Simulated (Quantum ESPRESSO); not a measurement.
## Constrained canting in MnRh

How does the energy of MnRh follow the angle between its sublattices, and is it a Heisenberg cosine?

Calculated with Quantum ESPRESSO 7.5; LDA; plane waves with GBRV 1.5 LDA potentials, no spin-orbit coupling.

Report form: the programs' logs are mostly left out.

### 1. The structure

It takes space group P4/mmm (No. 123, tetragonal). Conventional cell: a = 2.779 Å, b = 2.779 Å, c = 3.560 Å, α = 90.00°, β = 90.00°, γ = 90.00°. Mn has 8 Rh at 2.65 Å and 4 Mn at 2.78 Å nearest. Rh has 8 Mn at 2.65 Å and 4 Rh at 2.78 Å nearest. Farther neighbours are not listed.

The cell comes from the Crystallography Open Database.

### 2. The collinear order that defines the sublattices

Typed as antiferro q=(1/2,1/2,1/2) +-. The wavevector q is in fractions of the reciprocal vectors of the crystal's primitive cell, as the cells of these inputs are built from it; moments change sign between cells as cos(2π q·R).

pw.in reads:

```
&CONTROL
  calculation = 'scf'
  prefix = 'pwscf'
  outdir = './tmp'
  pseudo_dir = './pseudo'
  disk_io = 'nowf'
/
&SYSTEM
  ibrav = 0
  celldm(1) = 8
  nat = 4
  ntyp = 3
  ecutwfc = 34
  ecutrho = 238
  nbnd = 39
  occupations = 'smearing'
  smearing = 'fd'
  degauss = 0.00734986
  nspin = 2
  starting_magnetization(1) = 0.2333
  starting_magnetization(2) = -0.2333
  starting_magnetization(3) = 0
/
&ELECTRONS
  conv_thr = 4d-08
  electron_maxstep = 150
  mixing_beta = 0.3
/
ATOMIC_SPECIES
Mn1    54.9380 mn_lda_v1.5.uspp.F.UPF
Mn2    54.9380 mn_lda_v1.5.uspp.F.UPF
Rh    102.9055 rh_lda_v1.4.uspp.F.UPF
CELL_PARAMETERS alat
   1.3128539895728    0.0000000000000    0.0000000000000
   0.6564269947864    0.6564269947864    0.0000000000000
   0.6564269947864    0.0000000000000    0.8409281254585
ATOMIC_POSITIONS crystal
Mn1     0.0000000000    0.0000000000    0.0000000000
Mn2     0.5000000000    0.0000000000    0.0000000000
Rh      0.7500000000    0.5000000000    0.5000000000
Rh      0.2500000000    0.5000000000    0.5000000000
K_POINTS automatic
3 6 6 0 0 0
```

Command:

```sh
$ OMP_NUM_THREADS=1 mpirun -n 4 pw.x -nk 4 -in pw.in > pw.out
```

It took 18 s on 4 MPI ranks of Arm Neoverse V1, shared host; peak memory 0.4 GiB; 72 s of CPU time.

Spin moment in the atom's sphere by atom:

| atom | spin moment in the atom's sphere (μB) |
| --- | --- |
| Mn1 | 2.90 |
| Mn2 | -2.90 |
| Rh3 | 0.00 |
| Rh4 | 0.00 |

This step gave:

- smearing term TS: 0.1820 eV
- magnetization: 0 μB
- absolute magnetization: 6.122 μB
- final state: antiferromagnetic

### 3. The parallel state in the same cell

This run has no penalty. It is needed because the penalty of the later runs acts on every atom: an induced moment is typed with its parallel value times cos(θ/2) along z and its opposed value times sin(θ/2) along x, rounded to 0.01 μB.

pw.in reads:

```
&CONTROL
  calculation = 'scf'
  prefix = 'pwscf'
  outdir = './tmp'
  pseudo_dir = './pseudo'
  disk_io = 'nowf'
/
&SYSTEM
  ibrav = 0
  celldm(1) = 8
  nat = 4
  ntyp = 2
  ecutwfc = 34
  ecutrho = 238
  nbnd = 43
  occupations = 'smearing'
  smearing = 'fd'
  degauss = 0.00734986
  nspin = 2
  starting_magnetization(1) = 0.2333
  starting_magnetization(2) = 0
/
&ELECTRONS
  conv_thr = 4d-08
  electron_maxstep = 150
  mixing_beta = 0.3
/
ATOMIC_SPECIES
Mn     54.9380 mn_lda_v1.5.uspp.F.UPF
Rh    102.9055 rh_lda_v1.4.uspp.F.UPF
CELL_PARAMETERS alat
   1.3128539895728    0.0000000000000    0.0000000000000
   0.6564269947864    0.6564269947864    0.0000000000000
   0.6564269947864    0.0000000000000    0.8409281254585
ATOMIC_POSITIONS crystal
Mn      0.0000000000    0.0000000000    0.0000000000
Mn      0.5000000000    0.0000000000    0.0000000000
Rh      0.7500000000    0.5000000000    0.5000000000
Rh      0.2500000000    0.5000000000    0.5000000000
K_POINTS automatic
3 6 6 0 0 0
```

Run time: 19 s. Hardware: 4 MPI ranks; peak memory 0.39 GiB.

Spin moment in the atom's sphere by atom:

| atom | spin moment in the atom's sphere (μB) |
| --- | --- |
| Mn1 | 3.01 |
| Mn2 | 3.01 |
| Rh3 | 0.13 |
| Rh4 | 0.13 |

Numbers from this step:

| Property | Result |
| --- | --- |
| smearing term TS | 0.1759 eV |
| magnetization | 6.484 μB |
| absolute magnetization | 6.623 μB |
| final state | ferromagnetic |

### 4. Angle 0°, no penalty

The two sets tilt by half the angle to either side of z. A collinear state is stationary and needs no penalty.

pw.in: that of step 3 with these lines changed.

```diff
@@ -14,3 +14,3 @@
   ecutrho = 238
-  nbnd = 43
+  nbnd = 78
   occupations = 'smearing'
@@ -18,4 +18,6 @@
   degauss = 0.00734986
-  nspin = 2
-  starting_magnetization(1) = 0.2333
+  noncolin = .true.
+  starting_magnetization(1) = 0.1933
+  angle1(1) = 0
+  angle2(1) = 0
   starting_magnetization(2) = 0
```

Elapsed: 43 s, on 4 MPI ranks; peak memory 0.48 GiB; 2.8 min of CPU time.

Spin moment in the atom's sphere by atom:

| atom | x (μB) | y (μB) | z (μB) | size |
| --- | --- | --- | --- | --- |
| Mn1 | 0.00 | 0.00 | 3.01 | 3.01 |
| Mn2 | 0.00 | 0.00 | 3.01 | 3.01 |
| Rh3 | 0.00 | 0.00 | 0.13 | 0.13 |
| Rh4 | 0.00 | 0.00 | 0.13 | 0.13 |

This step gave:

```
smearing term TS       : 0.1760 eV
magnetization          : 0, 0, 6.483 μB
absolute magnetization : 6.622 μB
final state            : ferromagnetic
```

### 5. Angle 45°, lambda 0.5 Ry

A penalty pulls the polar angle of each moment to the typed one; its size and its azimuth are free.

pw.in: that of step 4 with these lines changed.

```diff
@@ -11,3 +11,3 @@
   nat = 4
-  ntyp = 2
+  ntyp = 3
   ecutwfc = 34
@@ -20,5 +20,12 @@
   starting_magnetization(1) = 0.1933
-  angle1(1) = 0
+  angle1(1) = 22.5
   angle2(1) = 0
-  starting_magnetization(2) = 0
+  starting_magnetization(2) = 0.1933
+  angle1(2) = 22.5
+  angle2(2) = 180
+  starting_magnetization(3) = 0.008
+  angle1(3) = 0
+  angle2(3) = 0
+  constrained_magnetization = 'atomic direction'
+  lambda = 0.5
 /
@@ -30,3 +37,4 @@
 ATOMIC_SPECIES
-Mn     54.9380 mn_lda_v1.5.uspp.F.UPF
+Mn1    54.9380 mn_lda_v1.5.uspp.F.UPF
+Mn2    54.9380 mn_lda_v1.5.uspp.F.UPF
 Rh    102.9055 rh_lda_v1.4.uspp.F.UPF
@@ -37,4 +45,4 @@
 ATOMIC_POSITIONS crystal
-Mn      0.0000000000    0.0000000000    0.0000000000
-Mn      0.5000000000    0.0000000000    0.0000000000
+Mn1     0.0000000000    0.0000000000    0.0000000000
+Mn2     0.5000000000    0.0000000000    0.0000000000
 Rh      0.7500000000    0.5000000000    0.5000000000
```

It took 75 s on 4 MPI ranks; peak memory 0.6 GiB.

Spin moment in the atom's sphere by atom:

| atom | x (μB) | y (μB) | z (μB) | size |
| --- | --- | --- | --- | --- |
| Mn1 | 1.34 | 0.00 | 2.64 | 2.96 |
| Mn2 | -1.34 | 0.00 | 2.64 | 2.96 |
| Rh3 | 0.00 | 0.00 | 0.10 | 0.10 |
| Rh4 | 0.00 | 0.00 | 0.10 | 0.10 |

Numbers from this step:

| Property | Result |
| --- | --- |
| smearing term TS | 0.1535 eV |
| magnetization | 0, 0, 5.65 μB |
| absolute magnetization | 6.481 μB |
| penalty energy | 14.03 meV |
| final state | non-collinear |

### 6. Angle 90°, lambda 0.5 Ry

pw.in: that of step 5 with these lines changed.

```diff
@@ -20,8 +20,8 @@
   starting_magnetization(1) = 0.1933
-  angle1(1) = 22.5
+  angle1(1) = 45
   angle2(1) = 0
   starting_magnetization(2) = 0.1933
-  angle1(2) = 22.5
+  angle1(2) = 45
   angle2(2) = 180
-  starting_magnetization(3) = 0.008
+  starting_magnetization(3) = 0.006
   angle1(3) = 0
```

Run time: 75 s. Hardware: 4 MPI ranks; peak memory 0.6 GiB.

This step gave:

* smearing term TS: 0.1568 eV
* magnetization: 0, 0, 4.285 μB
* absolute magnetization: 6.331 μB
* penalty energy: 2.955 meV
* final state: non-collinear
* largest moment: 2.919 μB

### 7. Angle 180°, no penalty

pw.in: that of step 6 with these lines changed.

```diff
@@ -20,12 +20,8 @@
   starting_magnetization(1) = 0.1933
-  angle1(1) = 45
+  angle1(1) = 90
   angle2(1) = 0
   starting_magnetization(2) = 0.1933
-  angle1(2) = 45
+  angle1(2) = 90
   angle2(2) = 180
-  starting_magnetization(3) = 0.006
-  angle1(3) = 0
-  angle2(3) = 0
-  constrained_magnetization = 'atomic direction'
-  lambda = 0.5
+  starting_magnetization(3) = 0
 /
```

Wall time 59 s (4 MPI ranks); peak memory 0.58 GiB.

Read from the output:

```yaml
smearing_term_ts: 0.1820 eV
magnetization: 0, 0, 0 μB
absolute_magnetization: 6.121 μB
final_state: antiferromagnetic
largest_moment: 2.896 μB
```

### 8. E(θ)

Not every run of the table is shown above.

Canting:

| lambda (Ry) | typed angle (degrees) | final angle (degrees) | energy less that at the first angle (meV a seeded atom) | penalty energy, not in the total (meV a cell) | largest site moment (μB) | CPU time (s) |
| --- | --- | --- | --- | --- | --- | --- |
| - | 0 | 0 | 0 | 0 | 3.013 | 170.8 |
| 0.5 | 45 | 53.81 | -58.44 | 14.03 | 2.958 | 299.2 |
| 0.5 | 90 | 92.36 | -119.1 | 2.955 | 2.919 | 299.6 |
| 0.5 | 135 | 135.6 | -157 | 0.3629 | 2.906 | 427.4 |
| - | 180 | 180 | -171.1 | 0 | 2.896 | 236.5 |

A fit to E = E0 − A cos θ − B cos² θ gives A = -83.7 meV and B = -30.7 meV a seeded atom.

### 9. What came out

```yaml
angle_of_lowest_energy: 180°
range_of_the_energy: 171 meV a seeded atom
range_of_the_largest_moment: 2.90 to 3.01 μB
bilinear_coefficient_a: -83.7 meV
biquadratic_coefficient_b: -30.7 meV
```

One run ends 8.8° off its typed angle, so energies belong to the final angles. A is negative, so opposed sublattices are favoured; B is 0.37 of it in size and favours perpendicular moments, a term beyond the Heisenberg model. The largest moment changes by 3.9 % over the angles. This holds for the two sublattices of this cell; other orders were not tried. Without spin–orbit coupling only the angle between the moments matters. The mesh is coarse, so differences of some ten meV can be noise where moments are itinerant. Energies are free energies at an electronic temperature of 1160 K, which lowers moments and differences where the moments are itinerant. The cutoff lies under the 40 Ry that these files are usually run at.

[Logs and program files are shortened in this print: banners, set-up blocks, solver, clock and traceback lines can be left out without a mark of their own.]

[Logs are printed without paths, hosts, clocks, repeated set-up lines and the standing remarks that a program may print on its own settings, such as how far it seeks lower states.]

[Hosts, paths, dates, database ids (printed as entryN), source tags and the programs' standing remarks are cut or masked in the printed files.]

[Where a cell is said to come from a database of computed structures, the database is the Materials Project.]
